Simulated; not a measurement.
# The CdS/CdSe superlattice along [001]: levels across the interface, part 2 of 2

Aim: core levels and layer-resolved states across the CdS/CdSe superlattice along [001]. Spin–orbit coupling is left out of the bands throughout.

DFT, LDA, plane-wave PAW, scalar-relativistic; PAW set soft_1.

So far: The structure; Relaxing the atoms; Bands by layer.

## Step 3: Bands by layer (continued)

Shapes are the site's partial DOS without matrix elements, which overweights lines from ligand s bands. Intensity against emission energy less the core level's binding energy, zero at the valence-band maximum; read off at these points; 7 of 10 lines; values in % of the unpolarised maximum:

| emission energy less the core level's binding energy (eV) | S K-beta | S K-beta, E along x | S K-beta, E along y | S K-beta, E along z | S L2,3 | Se K-beta valence | Se K-beta valence, E along x |
| --- | --- | --- | --- | --- | --- | --- | --- |
| -14.50 | 0.345 | 0.349 | 0.349 | 0.338 | 2.18 | 1.79 | 1.78 |
| -14.00 | 0.388 | 0.392 | 0.392 | 0.379 | 3.99 | 1.98 | 1.97 |
| -13.50 | 0.444 | 0.449 | 0.449 | 0.435 | 10.2 | 2.21 | 2.20 |
| -13.00 | 0.526 | 0.531 | 0.531 | 0.517 | 37.9 | 2.47 | 2.46 |
| -12.50 | 0.622 | 0.627 | 0.627 | 0.612 | 92.2 | 2.78 | 2.77 |
| -12.00 | 0.694 | 0.703 | 0.703 | 0.678 | 78.7 | 3.15 | 3.13 |
| -11.50 | 0.776 | 0.789 | 0.789 | 0.750 | 25.1 | 3.60 | 3.57 |
| -11.00 | 0.918 | 0.937 | 0.937 | 0.881 | 7.10 | 4.19 | 4.15 |
| -10.50 | 1.15 | 1.18 | 1.18 | 1.09 | 3.23 | 4.98 | 4.93 |
| -10.00 | 1.54 | 1.58 | 1.58 | 1.45 | 1.92 | 6.09 | 6.01 |
| -9.50 | 2.31 | 2.39 | 2.39 | 2.15 | 1.33 | 7.67 | 7.56 |
| -9.00 | 4.29 | 4.47 | 4.47 | 3.93 | 1.05 | 9.88 | 9.72 |
| -8.50 | 9.39 | 9.81 | 9.81 | 8.54 | 1.12 | 12.6 | 12.4 |
| -8.00 | 15.1 | 15.6 | 15.6 | 14.0 | 2.35 | 15.1 | 14.8 |
| -7.88 | 15.4 | 15.9 | 15.9 | 14.4 | 3.04 | 15.5 | 15.3 |
| -7.50 | 12.9 | 13.2 | 13.2 | 12.3 | 6.42 | 16.4 | 16.2 |
| -7.00 | 7.73 | 7.89 | 7.89 | 7.42 | 7.96 | 17.0 | 16.8 |
| -6.50 | 5.62 | 5.76 | 5.76 | 5.34 | 3.12 | 18.4 | 18.1 |
| -6.00 | 6.39 | 6.60 | 6.60 | 5.96 | 0.842 | 21.6 | 21.3 |
| -5.50 | 11.0 | 11.5 | 11.5 | 9.97 | 0.549 | 27.6 | 27.1 |
| -5.00 | 24.2 | 25.6 | 25.6 | 21.4 | 1.07 | 36.4 | 35.8 |
| -4.50 | 41.4 | 43.2 | 43.2 | 37.7 | 2.77 | 46.7 | 46.1 |
| -4.00 | 43.6 | 44.3 | 44.3 | 42.4 | 3.87 | 55.9 | 55.4 |
| -3.50 | 41.4 | 41.3 | 41.3 | 41.8 | 3.43 | 64.0 | 63.7 |
| -3.00 | 56.5 | 56.1 | 56.1 | 57.3 | 2.72 | 73.9 | 73.8 |
| -2.50 | 82.1 | 82.2 | 82.2 | 82.0 | 2.20 | 86.2 | 86.1 |
| -2.00 | 98.2 | 98.8 | 98.8 | 97.0 | 1.71 | 96.6 | 96.5 |
| -1.78 | 100.0 | 100 | 100 | 99.2 | 1.48 | 99.2 | 99.2 |
| -1.68 | 99.5 | 99.7 | 99.7 | 99.2 | 1.37 | 99.8 | 99.9 |
| -1.50 | 96.7 | 96.2 | 96.2 | 97.7 | 1.17 | 99.8 | 100 |
| -1.00 | 75.6 | 72.8 | 72.8 | 81.2 | 0.697 | 93.0 | 93.9 |
| -0.50 | 44.4 | 41.2 | 41.2 | 50.8 | 0.344 | 77.4 | 78.7 |
| 0.00 | 20.5 | 18.8 | 18.8 | 24.0 | 0.151 | 58.2 | 59.6 |
| 0.50 | 9.22 | 8.60 | 8.60 | 10.5 | 0.0890 | 41.1 | 42.2 |
| 1.00 | 5.12 | 4.88 | 4.88 | 5.59 | 0.0741 | 28.8 | 29.6 |

Sums over each group's atoms; left-over states aren't shared out by site. Site centres, by row:

| group | element | shell | occupied states | centre of occupied part (eV) | centre up to the window's top (eV) |
| --- | --- | --- | --- | --- | --- |
| CdS middle | S | 3s | 1.864 | -11.45 | -10.56 |
| CdS middle | S | 3p | 5.148 | -2.723 | -1.996 |
| CdS middle | Cd | 5s | 0.7863 | -6.242 | -0.5195 |
| CdS middle | Cd | 4d | 9.974 | -7.577 | -7.564 |
| CdSe middle | Se | 4s | 1.897 | -11.69 | -11.01 |
| CdSe middle | Se | 4p | 5.092 | -2.389 | -1.649 |
| CdSe middle | Cd | 5s | 0.8097 | -5.617 | -0.3778 |
| CdSe middle | Cd | 4d | 9.976 | -7.564 | -7.552 |
| other atoms | Cd | 5s | 4.787 | -5.925 | -0.4493 |
| other atoms | Cd | 4d | 59.85 | -7.571 | -7.558 |
| other atoms | S | 3s | 5.594 | -11.45 | -10.56 |
| other atoms | S | 3p | 15.43 | -2.723 | -1.993 |
| other atoms | Se | 4s | 5.687 | -11.69 | -11 |
| other atoms | Se | 4p | 15.29 | -2.388 | -1.652 |

Shapes are the site's partial DOS without matrix elements, which overweights lines from ligand s bands. Emission peaks, by row:

| line | energy (eV) | height (%) |
| --- | --- | --- |
| S K-beta | -7.901 | 15.42 |
| S K-beta | -4.201 | 44.85 |
| S K-beta | -1.801 | 100 |
| S K-beta, E along x | -7.901 | 15.93 |
| S K-beta, E along x | -4.251 | 46.12 |
| S K-beta, E along x | -1.801 | 100.4 |
| S K-beta, E along y | -7.901 | 15.93 |
| S K-beta, E along y | -4.251 | 46.12 |
| S K-beta, E along y | -1.801 | 100.4 |
| S K-beta, E along z | -7.851 | 14.43 |
| S K-beta, E along z | -4.101 | 42.68 |
| S K-beta, E along z | -1.701 | 99.3 |
| S L2,3 | -12.3 | 100 |
| S L2,3 | -7.151 | 8.481 |
| Se K-beta valence | -1.601 | 100 |
| Se K-beta valence, E along x | -1.551 | 100.2 |
| Se K-beta valence, E along y | -1.551 | 100.2 |
| Se K-beta valence, E along z | -1.601 | 99.64 |
| Se L3-N1 | -12.45 | 100 |
| Se L3-N1 | -7.301 | 8.564 |

The spectra weight each projected shell by its atomic cross section (Dirac–Hartree–Slater) and angular factor, for unpolarised light with the analyser at 54.7° from the beam. Broadening, on top of any smearing of the DOS itself: a Gaussian of 0.1 eV and a Lorentzian of 0.05 eV plus 0.03 times the binding energy (full widths), Fermi edge at 20 K. Curves are cut 10 eV under the photon energy, above any shell that the free atom's threshold puts out of reach, or at the lower edge of the window: 11.2 eV at 21.2 eV, 14.6 eV at 100 eV, 14.6 eV at 1253.6 eV, 14.6 eV at 1486.7 eV and 14.6 eV at 5950 eV. A star in tables and legends marks shells that hold the states left over by the projection (1.1 % of the filled ones), a stand-in for orbitals that the files don't project on. Dipole terms alone, which is rough above 3 keV; no background, satellites or final-state effects.

Share of each shell in the spectrum's area (%), by photon energy:

| shell | 21.2 eV | 100 eV | 1253.6 eV | 1486.7 eV | 5950 eV |
| --- | --- | --- | --- | --- | --- |
| Cd 5s | 0.0 | 1.1 | 0.8 | 1.0 | 4.2 |
| Cd 4d | 54.1 | 59.6 | 85.5 | 84.6 | 65.5 |
| S 3s | 0.0 | 7.5 | 2.8 | 3.0 | 6.4 |
| S 3p | 15.9 | 22.8 | 2.3 | 2.2 | 1.3 |
| Se 4s | 0.0 | 4.2 | 3.0 | 3.4 | 12.6 |
| Se 4p | 29.8 | 4.7 | 5.4 | 5.8 | 9.7 |

Regions along c: CdS middle from 2.7 to 6.9 Å, CdSe middle from 14.3 to 18.6 Å.

The largest force component on a free atom is 0.011 eV/Å, so the atoms are at rest for these settings too.

## Step 4: An end member: CdS

System of this step: CdS. Symmetry: I-4m2, No. 119, tetragonal system. The conventional cell has a = 4.179 Å, b = 4.179 Å, c = 5.748 Å, α = 90.00°, β = 90.00°, γ = 90.00°. Cd has 4 S at 2.54 Å nearest. Nearest to S lie 4 Cd at 2.54 Å. Farther neighbours and most contacts between anions are not listed.

The pure end member fixes one end of the scale.

File input.yaml:

```yaml
crystal:
  lattice:
    - [4.1789201833, 0.0, 0.0]
    - [0.0, 4.1789201833, 0.0]
    - [0.0, 0.0, 5.7484258408]
  atoms:
    - { symbol: Cd, position: [0.0, 0.0, 0.0] }
    - { symbol: S, position: [0.5, 0.0, 0.25] }
    - { symbol: Cd, position: [0.5, 0.5, 0.5] }
    - { symbol: S, position: [0.0, 0.5, 0.75] }
kpoints:
  mp_grid: { grid: [8, 8, 6] }
scf:
  occupations: { method: fermi_dirac, width: 0.02 }
  n_extra_bands: 8
hamiltonian:
  xc: lda
  pseudopotentials: { kind: paw, paw: { folder: soft_1 }, xc_functional: pbe }
output:
  forces: true
  stress: true
  write_potential: true
  volumetric_format: []
  dos:
    projected: true
    de: 0.05
    e_range: [-30, 12]
    nscf_kmesh: { grid: [12, 12, 8] }
```

Command:

```sh
$ dft run input.yaml --threads 4 --pin off --max-ram 11264MiB --backend cpu --events-out ev --progress --plain --runs-dir out
```

Wall time 30 s (4 threads of AMD EPYC (Zen 3), shared host); peak memory 0.54 GiB.

Numbers from this step:

```yaml
free_energy: -17977.3502 eV
fermi_energy: 6.907 eV
symmetry_operations: 16
pressure: -3.103 GPa
gap_on_the_k_mesh: 0.7851 eV
share_of_occupied_states_in_no_projected_shell: 0.0115 of the occupied states in the window
```

Maxima picked by a test of local sharpness, so broad peaks and shoulders can be missing; peaks within 0.45 eV of a curve's cut are left out. Valence peaks, by row:

| photon energy (eV) | binding energy (eV) | height (% of the maximum within 13 eV) | main shell | its share (%) |
| --- | --- | --- | --- | --- |
| 21.2 | 7.506 | 100 | Cd 4d | 86.2 |
| 21.2 | 4.006 | 42.19 | S 3p | 97.33 |
| 21.2 | 1.506 | 62.59 | S 3p | 97.39 |
| 21.2 | 1.006 | 59.63 | S 3p | 97.34 |
| 40.8 | 11.86 | 4.889 | S 3s | 54.24 |
| 40.8 | 7.406 | 100 | Cd 4d | 99.84 |
| 150 | 11.91 | 100 | S 3s | 97.26 |
| 150 | 7.556 | 61.31 | Cd 4d | 62.46 |
| 150 | 4.006 | 67.63 | S 3p | 87.43 |
| 150 | 1.506 | 89.69 | S 3p | 97.86 |
| 150 | 1.006 | 84.86 | S 3p | 98.48 |
| 1487 | 11.91 | 12.3 | S 3s | 79.58 |
| 1487 | 7.406 | 100 | Cd 4d | 99.43 |
| 8048 | 11.91 | 52.37 | S 3s | 88.17 |
| 8048 | 7.406 | 100 | Cd 4d | 97.92 |
| 8048 | 4.006 | 16.72 | Cd 5s | 81.9 |

From the valence-band maximum. Table of planar mean, electrostatic potential by z:

z (Å), planar mean, electrostatic potential (eV) and a bar from the least value:
```
     0.00      -1.79 #
     0.14      -1.67 #####
     0.29      -1.36 ############
     0.43      -0.98 ######################
     0.57      -0.68 #############################
     0.72      -0.66 ##############################
     0.86      -0.94 #######################
     1.01      -1.30 ##############
     1.15      -1.62 ######
     1.29      -1.80 #
     1.58      -1.80 #
     1.72      -1.62 ######
     1.87      -1.30 ##############
     2.01      -0.94 #######################
     2.16      -0.66 ##############################
     2.30      -0.68 #############################
     2.44      -0.98 ######################
     2.59      -1.36 ############
     2.73      -1.67 #####
     2.87      -1.79 #
     3.02      -1.67 #####
     3.16      -1.36 ############
     3.31      -0.98 ######################
     3.45      -0.68 #############################
     3.59      -0.66 ##############################
     3.74      -0.94 #######################
     3.88      -1.30 ##############
     4.02      -1.62 ######
     4.31      -1.85 
     4.46      -1.80 #
     4.60      -1.62 ######
     4.74      -1.30 ##############
     4.89      -0.94 #######################
     5.03      -0.66 ##############################
     5.17      -0.68 #############################
     5.32      -0.98 ######################
     5.46      -1.36 ############
     5.60      -1.67 #####
```

Recipe: projected DOS times atomic cross section and asymmetry factor (linear light, 0° from the polarisation), occupied states only, Fermi edge at 20 K, a Lorentzian width of 0.05 eV growing by 0.03 eV per eV of binding energy, and a resolution of 0.2 eV. Curves are cut 10 eV under the photon energy, above any shell that the free atom's threshold puts out of reach, or at the lower edge of the window: 10.8 eV at 21.2 eV, 13.9 eV at 40.8 eV, 13.9 eV at 150 eV, 13.9 eV at 1486.7 eV and 13.9 eV at 8047.8 eV. Matrix elements of the solid and inelastic losses aren't modelled, nor non-dipole terms, which matter above 3 keV.

How the area divides among the shells (%):

| shell | 21.2 eV | 40.8 eV | 150 eV | 1486.7 eV | 8047.8 eV |
| --- | --- | --- | --- | --- | --- |
| Cd 5s | 0.0 | 0.1 | 1.9 | 1.3 | 10.6 |
| Cd 4d | 34.6 | 95.8 | 10.8 | 86.4 | 60.0 |
| S 3s | 0.0 | 2.4 | 24.8 | 8.1 | 27.0 |
| S 3p | 65.0 | 1.6 | 62.5 | 4.1 | 1.9 |

Cross sections used, in Mb an electron:

| shell | 21.2 eV | 40.8 eV | 150 eV | 1486.7 eV | 8047.8 eV |
| --- | --- | --- | --- | --- | --- |
| Cd 5s | 0.0084 | 0.029 | 0.012 | 3.6e-4 | 1.4e-5 |
| Cd 4d | 0.96 | 3.6 | 0.037 | 0.0026 | 1.1e-5 |
| S 3s | - | 0.21 | 0.067 | 9.8e-4 | 1.5e-5 |
| S 3p | 1.1 | 0.14 | 0.071 | 2.5e-4 | 8.4e-7 |

## Step 5: An end member: CdSe

System of this step: CdSe. Symmetry: I-4m2, No. 119, tetragonal system. Conventional cell: a = 4.179 Å, b = 4.179 Å, c = 6.394 Å, α = 90.00°, β = 90.00°, γ = 90.00°. Cd has 4 Se at 2.63 Å nearest. Nearest to Se lie 4 Cd at 2.63 Å. Farther neighbours and most contacts between anions are not listed.

input.yaml, the sections that differ from step 4:

```yaml
crystal:
  lattice:
    - [4.1789201833, 0.0, 0.0]
    - [0.0, 4.1789201833, 0.0]
    - [0.0, 0.0, 6.3942648749]
  atoms:
    - { symbol: Cd, position: [0.0, 0.0, 0.0] }
    - { symbol: Se, position: [0.5, 0.0, 0.25] }
    - { symbol: Cd, position: [0.5, 0.5, 0.5] }
    - { symbol: Se, position: [0.0, 0.5, 0.75] }
# kpoints, scf, hamiltonian, output: as in step 4
```

It took 42 s on 4 threads; peak memory 0.66 GiB; 2.4 min of CPU time.

This step gave:

* free energy: -27004.5551 eV
* Fermi energy: 7.295 eV
* pressure: -1.740 GPa
* gap on the k-mesh: 0.2356 eV
* share of occupied states in no projected shell: 0.011 of the occupied states in the window

Maxima picked by a test of local sharpness, so broad peaks and shoulders can be missing; peaks within 0.45 eV of a curve's cut are left out. Valence peaks, by row:

| photon energy (eV) | binding energy (eV) | height (% of the maximum within 13 eV) | main shell | its share (%) |
| --- | --- | --- | --- | --- |
| 21.2 | 7.769 | 100 | Cd 4d | 94.28 |
| 21.2 | 4.119 | 22.55 | Se 4p | 95.51 |
| 21.2 | 1.469 | 44.78 | Se 4p | 96.98 |
| 40.8 | 7.719 | 100 | Cd 4d | 99.87 |
| 1487 | 12.37 | 8.816 | Se 4s | 80.43 |
| 1487 | 7.719 | 100 | Cd 4d | 98.93 |
| 1487 | 4.119 | 4.822 | Se 4p | 59.52 |
| 1487 | 1.469 | 7.206 | Se 4p | 80.33 |
| 5950 | 12.42 | 36.11 | Se 4s | 92.8 |
| 5950 | 7.719 | 100 | Cd 4d | 96.81 |
| 5950 | 4.119 | 12.19 | Se 4p | 49.34 |
| 5950 | 1.519 | 14.16 | Se 4p | 85.58 |

From the valence-band maximum. Planar mean, electrostatic potential against z:

| z (Å) | planar mean, electrostatic potential (eV) |
| --- | --- |
| 0.00 | -2.16 |
| 0.28 | -1.68 |
| 0.43 | -1.23 |
| 0.71 | -0.506 |
| 0.85 | -0.378 |
| 1.14 | -0.0108 |
| 1.28 | 0.284 |
| 1.56 | 0.802 |
| 1.71 | 0.738 |
| 1.99 | 0.123 |
| 2.13 | -0.122 |
| 2.42 | -0.437 |
| 2.56 | -0.616 |
| 2.84 | -1.46 |
| 2.98 | -1.88 |
| 3.27 | -2.13 |
| 3.41 | -1.88 |
| 3.69 | -0.991 |
| 3.84 | -0.616 |
| 4.12 | -0.306 |
| 4.26 | -0.122 |
| 4.55 | 0.458 |
| 4.69 | 0.738 |
| 4.97 | 0.618 |
| 5.12 | 0.284 |
| 5.40 | -0.220 |
| 5.54 | -0.378 |
| 5.83 | -0.781 |
| 5.97 | -1.23 |
| 6.25 | -2.03 |

Recipe: projected DOS times atomic cross section and asymmetry factor (unpolarised light, 54.7° from the beam), occupied states only, Fermi edge at 77 K, a Lorentzian width of 0.1 eV growing by 0.03 eV per eV of binding energy, and a resolution of 0.6 eV. Curves are cut 10 eV under the photon energy, above any shell that the free atom's threshold puts out of reach, or at the lower edge of the window: 11.2 eV at 21.2 eV, 14.3 eV at 40.8 eV, 14.3 eV at 1486.7 eV and 14.3 eV at 5950 eV. Matrix elements of the solid and inelastic losses aren't modelled, nor non-dipole terms, which matter above 3 keV.

How the area divides among the shells (%):

| shell | 21.2 eV | 40.8 eV | 1486.7 eV | 5950 eV |
| --- | --- | --- | --- | --- |
| Cd 5s | 0.0 | 0.1 | 1.0 | 3.8 |
| Cd 4d | 47.7 | 97.6 | 81.3 | 57.1 |
| Se 4s | 0.0 | 0.4 | 6.5 | 22.1 |
| Se 4p | 52.1 | 2.0 | 11.2 | 16.8 |

## Step 6: Outcome

In words: No offset is given: the bulk runs kept a spacing along [001] that differs by 4.3 % from that of the relaxed layers, so they aren't the layers' strain state. A full set of core levels wasn't obtained in this session. At 21.2 eV the valence spectrum has its highest listed peaks within 10.8 eV at 1.2 eV (Se 4p), 1.7 eV (Se 4p) and 7.7 eV (Cd 4d). At 1486.7 eV the valence spectrum has its highest listed peak within 13 eV at 7.7 eV (Cd 4d). The shell named is the one with most of the intensity, cross sections included, not always the one with most states there. In the main run, from 1486.7 eV towards hard X-rays the Se 4s share grows by 9 points, as its cross section falls more slowly with photon energy than those of the shells it gains on. Semilocal functionals put filled localised shells such as Cd 4d too near the top of the filled states. Spin–orbit coupling is left out, which matters for the heavy atoms here.

[Logs are printed without paths, hosts, clocks, repeated set-up lines and the standing remarks that a program may print on its own settings, such as how far it seeks lower states.]

[Hosts, paths, dates, database ids (printed as entryN), source tags and the programs' standing remarks are cut or masked in the printed files.]

[Maps of the electrostatic potential energy from the program leave out the sawtooth potential of an applied field or a dipole correction, so their vacuum need not be flat; work functions include it.]
